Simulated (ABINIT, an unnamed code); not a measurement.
# NaHO (R3m): bands and cutoff in G0W0 with ABINIT, part 2 of 2

Wanted: a converged G0W0 gap of NaHO (R3m), or an estimate of the limit.

ABINIT 10.8.3.22 (patched build); LDA and many-body steps on it, plane waves. Known limits of the many-body steps: not at the basis limit; coarse k mesh.

So far. Step 3 (Screening, 4×4×4 mesh, 16 bands, screening to 62.6 eV): Local fields lower ε∞ by 6 %. On a Γ-centred mesh this coarse the value itself is usually too large, while a short band sum pulls it down. Step 4 (16 bands, 62.6 eV): The gap on the mesh goes from 3.07 eV to 6.25 eV, a correction of +3.17 eV.

## Step 6: 29 bands, 114.3 eV

This step: G0W0 on LDA, plane waves, norm-conserving pseudopotentials.

The input, run.abi:

```
acell 3*1.0 Angstrom
rprim 
  1.905653384186 1.100229494321 2.540512334809
  -1.905653384186 1.100229494321 2.540512334809
  -0.000000000000 -2.200458988704 2.540512334782
ntypat 3
znucl 11 1 8
natom 3
typat 1 2 3
xred 
  0.014030000000 0.014030000000 0.014030000000
  0.613306000000 0.613306000000 0.613306000000
  0.485869000000 0.485869000000 0.485869000000
pp_dirpath "pseudos"
pseudos "Na.upf, H.upf, O.upf"
ecut 38
ngkpt 4 4 4
nshiftk 1
shiftk 0 0 0
kptopt 1
chksymbreak 0
istwfk *1
occopt 1
irdwfk 1
optdriver 4
nband 29
gwcalctyp 0
ecutsigx 38
symsigma 1
nkptgw 1
kptgw 
  0.0000000000 0.0000000000 0.0000000000
bdgw 
  7 11
ecuteps 4.2
irdscr 1
ppmodel 1
indata_prefix "in"
outdata_prefix "out"
tmpdata_prefix "tmp"
```

Command:

```bash
$ abinit run.abi > log
```

Numbers of over 12 decimals in the logs are rounded to 6 here.

Output:

```text
.Version 10.8.3.22 of ABINIT. v10.8.2 released Aug 2026.

 Symmetries : space group R3 m (#160); Bravais hR (rhombohedral)
[... echo of the input left out ...]
== DATASET  1 ==================================================================
-   mpi_nproc: 1, omp_nthreads: -1 (-1 if OMP is not activated)

--- !DatasetInfo
iteration_state: {dtset: 1, }
dimensions: {natom: 3, nkpt: 13, mband: 29, nsppol: 1, nspinor: 1, nspden: 1, mpw: 2428, }
cutoff_energies: {ecut:  38.0, pawecutdg:  -1.0, }
electrons: {nelect:   1.60000000E+01, charge:   0.00000000E+00, occopt:   1.00000000E+00, tsmear:   1.00000000E-02, }

 SIGMA: Calculation of the GW corrections

 Based on a program developped by R.W. Godby, V. Olevano, G. Onida, and L. Reining.
 Incorporated in ABINIT by V. Olevano, G.-M. Rignanese, and M. Torrent.
.Using double precision arithmetic ; gwpc =  8

[... cell and pseudopotentials left out ...]
--------------------------------------------------------------------------------

 ==== K-mesh for the wavefunctions ====
 Number of points in the irreducible wedge :    13
[... list of points left out ...]
 Together with  6 symmetry operations and time-reversal symmetry
 yields    64 points in the full Brillouin Zone.

 ==== Q-mesh for screening function ====
 Number of points in the irreducible wedge :    13
[... list of points left out ...]
 Together with  6 symmetry operations and time-reversal symmetry
 yields    64 points in the full Brillouin Zone.

 vcoul_init : cutoff-mode = AUXILIARY_FUNCTION
 q-points for optical limit:   1
     1)      0.000010    0.000020    0.000030
 setmesh: FFT mesh size selected  =    36x   36x   36
          total number of points  =        46656

 Number of electrons calculated from density =   16.0000; Expected =   16.0000
[...]
number of q-points in IBZ                          13
 number of symmetry operations                       6
 number of k-points in BZ                           64
 number of q-points in BZ                           64
 number of frequencies for dSigma/dE                 9
 frequency step for dSigma/dE [eV]                0.25
 number of omega for Sigma on real axis              0
 max omega for Sigma on real axis  [eV]           0.00
 zcut for avoiding poles [eV]                     0.10

 EPSILON^-1 parameters (SCR file):
 dimension of the eps^-1 matrix on file             89
 dimension of the eps^-1 matrix used                89
 number of plane-waves for wavefunctions          2413
 number of bands                                    29
 number of q-points in IBZ                          13
 number of frequencies                               2
 number of real frequencies                          1
 number of imag frequencies                          1

 matrix elements of self-energy operator (all in [eV])

 Perturbative Calculation

--- !SelfEnergy_ee
iteration_state: {dtset: 1, }
kpoint     : [   0.000,    0.000,    0.000, ]
spin       : 1
KS_gap     :    3.075
QP_gap     :    5.980
Delta_QP_KS:    2.905
data: !SigmaeeData |
     Band     E0 <VxcDFT>   SigX SigC(E0)      Z dSigC/dE  Sig(E)    E-E0       E
        7  -0.702 -18.927 -24.865   4.399   0.788  -0.270 -20.139  -1.213  -1.915
        8  -0.702 -18.927 -24.865   4.399   0.788  -0.270 -20.139  -1.213  -1.915
        9   2.373 -10.279  -5.721  -2.600   0.864  -0.157  -8.587   1.692   4.065
       10  12.151  -7.750  -2.331  -3.157   0.865  -0.156  -5.792   1.958  14.109
       11  12.151  -7.750  -2.331  -3.157   0.865  -0.156  -5.792   1.958  14.109

== END DATASET(S) ==============================================================
================================================================================

 -outvars: echo values of variables after computation  --------
           etotal      0.0000000000E+00
            nband          29
             nkpt          13
          spgroup         160
 [... the other variables as echoed above ...]

 Calculation completed.
```

Numbers from this step:

| Item | Value |
| --- | --- |
| G0W0 gap on the points computed | 5.98 eV |
| starting gap on the mesh | 3.075 eV |
| k of the valence top | 0, 0, 0 |
| k of the conduction bottom | 0, 0, 0 |
| Z at the valence top | 0.788 |
| Z at the conduction bottom | 0.864 |
| least direct G0W0 gap on the computed points | 5.98 eV |

Against G0W0 in ABINIT (4×4×4 mesh, 16 bands, screening to 62.6 eV, Godby-Needs plasmon pole), the gap moves by −0.266 eV.

## Step 7: Screening, 4×4×4 mesh, 59 bands, screening to 176.9 eV

This step: RPA screening on LDA, plane waves, norm-conserving pseudopotentials.

Edit run.abi of step 6 so:

```diff
@@ -24,15 +24,8 @@
 irdwfk 1
-optdriver 4
-nband 29
-gwcalctyp 0
-ecutsigx 38
-symsigma 1
-nkptgw 1
-kptgw 
-  0.0000000000 0.0000000000 0.0000000000
-bdgw 
-  7 11
-ecuteps 4.2
-irdscr 1
-ppmodel 1
+optdriver 3
+nband 59
+ecuteps 6.5
+inclvkb 2
+awtr 1
+symchi 1
 indata_prefix "in"
```

Command:

```bash
$ abinit run.abi > log
```

Output:

```text
.Version 10.8.3.22 of ABINIT. v10.8.2 released Aug 2026.

 Symmetries : space group R3 m (#160); Bravais hR (rhombohedral)
[... echo of the input left out ...]
== DATASET  1 ==================================================================
-   mpi_nproc: 1, omp_nthreads: -1 (-1 if OMP is not activated)

--- !DatasetInfo
iteration_state: {dtset: 1, }
dimensions: {natom: 3, nkpt: 13, mband: 59, nsppol: 1, nspinor: 1, nspden: 1, mpw: 2428, }
cutoff_energies: {ecut:  38.0, pawecutdg:  -1.0, }
[...]
--------------------------------------------------------------------------------
[... chi0 elements left out ...]
 For q-point:  0.000010 0.000020 0.000030
  dielectric constant =   2.3729
  dielectric constant without local fields =   2.6074

  Average fulfillment of the sum rule on Im[epsilon] for q-point    1 :     49.16  [%]
[... wings left out ...]
  q-point number  2        q = ( 0.250000, 0.000000, 0.000000) [r.l.u.]
--------------------------------------------------------------------------------
[... chi0 elements left out ...]
  Average fulfillment of the sum rule on Im[epsilon] for q-point    2 :     63.41  [%]

 [... 11 further q-points ...]
```

Numbers from this step:

```
ε∞ with local fields, on this mesh, along the program's q direction : 2.373
the same without local fields                                       : 2.607
plasma frequency                                                    : 26.27 eV
plane waves in the screening matrix                                 : 161
```

## Step 8: 59 bands, 176.9 eV

This step: G0W0 on LDA, plane waves, norm-conserving pseudopotentials.

Edit run.abi of step 7 so:

```diff
@@ -24,8 +24,15 @@
 irdwfk 1
-optdriver 3
+optdriver 4
 nband 59
+gwcalctyp 0
+ecutsigx 38
+symsigma 1
+nkptgw 1
+kptgw 
+  0.0000000000 0.0000000000 0.0000000000
+bdgw 
+  7 11
 ecuteps 6.5
-inclvkb 2
-awtr 1
-symchi 1
+irdscr 1
+ppmodel 1
 indata_prefix "in"
```

Command:

```bash
$ abinit run.abi > log
```

Output:

```text
.Version 10.8.3.22 of ABINIT. v10.8.2 released Aug 2026.

 Symmetries : space group R3 m (#160); Bravais hR (rhombohedral)
[... echo of the input left out ...]
== DATASET  1 ==================================================================
-   mpi_nproc: 1, omp_nthreads: -1 (-1 if OMP is not activated)

--- !DatasetInfo
iteration_state: {dtset: 1, }
dimensions: {natom: 3, nkpt: 13, mband: 59, nsppol: 1, nspinor: 1, nspden: 1, mpw: 2428, }
cutoff_energies: {ecut:  38.0, pawecutdg:  -1.0, }
[...]
9   2.373 -10.279  -5.721  -2.788   0.863  -0.158  -8.751   1.528   3.901
       10  12.151  -7.750  -2.331  -3.469   0.868  -0.152  -6.058   1.693  13.844
       11  12.151  -7.750  -2.331  -3.469   0.868  -0.152  -6.058   1.693  13.844

== END DATASET(S) ==============================================================
================================================================================

 -outvars: echo values of variables after computation  --------
           etotal      0.0000000000E+00
            nband          59
             nkpt          13
          spgroup         160
 [... the other variables as echoed above ...]

 Calculation completed.
```

This step gave:

```yaml
g0w0_gap_on_the_points_computed: 6.027 eV
starting_gap_on_the_mesh: 3.075 eV
k_of_the_valence_top: 0, 0, 0
k_of_the_conduction_bottom: 0, 0, 0
least_direct_g0w0_gap_on_the_computed_points: 6.027 eV
```

Against G0W0 in ABINIT (4×4×4 mesh, 29 bands, screening to 114.3 eV, Godby-Needs plasmon pole), the gap moves by +0.047 eV.

## Step 9: The runs together

| run | mesh | bands | screening cutoff (eV) | DFT gap (eV) | gap on the mesh (eV) | direct (eV) | ε∞ used |
| --- | --- | --- | --- | --- | --- | --- | --- |
| 16 bands, 62.6 eV | 4×4×4 | 16 | 62.6 | 3.075 | 6.246 | 6.246 | 2.34 |
| 29 bands, 114.3 eV | 4×4×4 | 29 | 114.3 | 3.075 | 5.980 | 5.980 | 2.36 |
| 59 bands, 176.9 eV | 4×4×4 | 59 | 176.9 | 3.075 | 6.027 | 6.027 | 2.37 |

## Step 10: Outcome

```json
{
  "16 bands, 62.6 eV": "6.246 eV",
  "29 bands, 114.3 eV": "5.980 eV",
  "59 bands, 176.9 eV": "6.027 eV",
  "known limits": "not at the basis limit; coarse k mesh"
}
```

From the first rung to the last the gap moves by −0.22 eV. The gap turns back along the series, so no limit is drawn from it. In the G0W0 runs levels were corrected at 1 k point alone, so a gap called «on the mesh» is the least over those, and an edge elsewhere would be missed. The 4×4×4 mesh is coarse for this cell, which bears on the long-range parts of exchange and screening.

[Paths, hosts, dates, memory and timing lines, banners, echoed tables and standing remarks are left out of the program output.]

[Logs are printed without paths, hosts, clocks, repeated set-up lines and the standing remarks that a program may print on its own settings, such as how far it seeks lower states.]

[Runs of the session that timed out or met a known fault of the program may be left out.]

[Hosts, paths, dates, database ids (printed as entryN), source tags and the programs' standing remarks are cut or masked in the printed files.]

[G0W0 gaps are taken among the corrected bands and points alone; a level outside them can change the order at an edge.]

[Where the unnamed code stands beside ABINIT at settings called matched, ABINIT's density can come from a denser mesh and the files from another edition; pairs whose starting gaps differed by over 0.03 eV were left out, so agreement reads better than it is.]
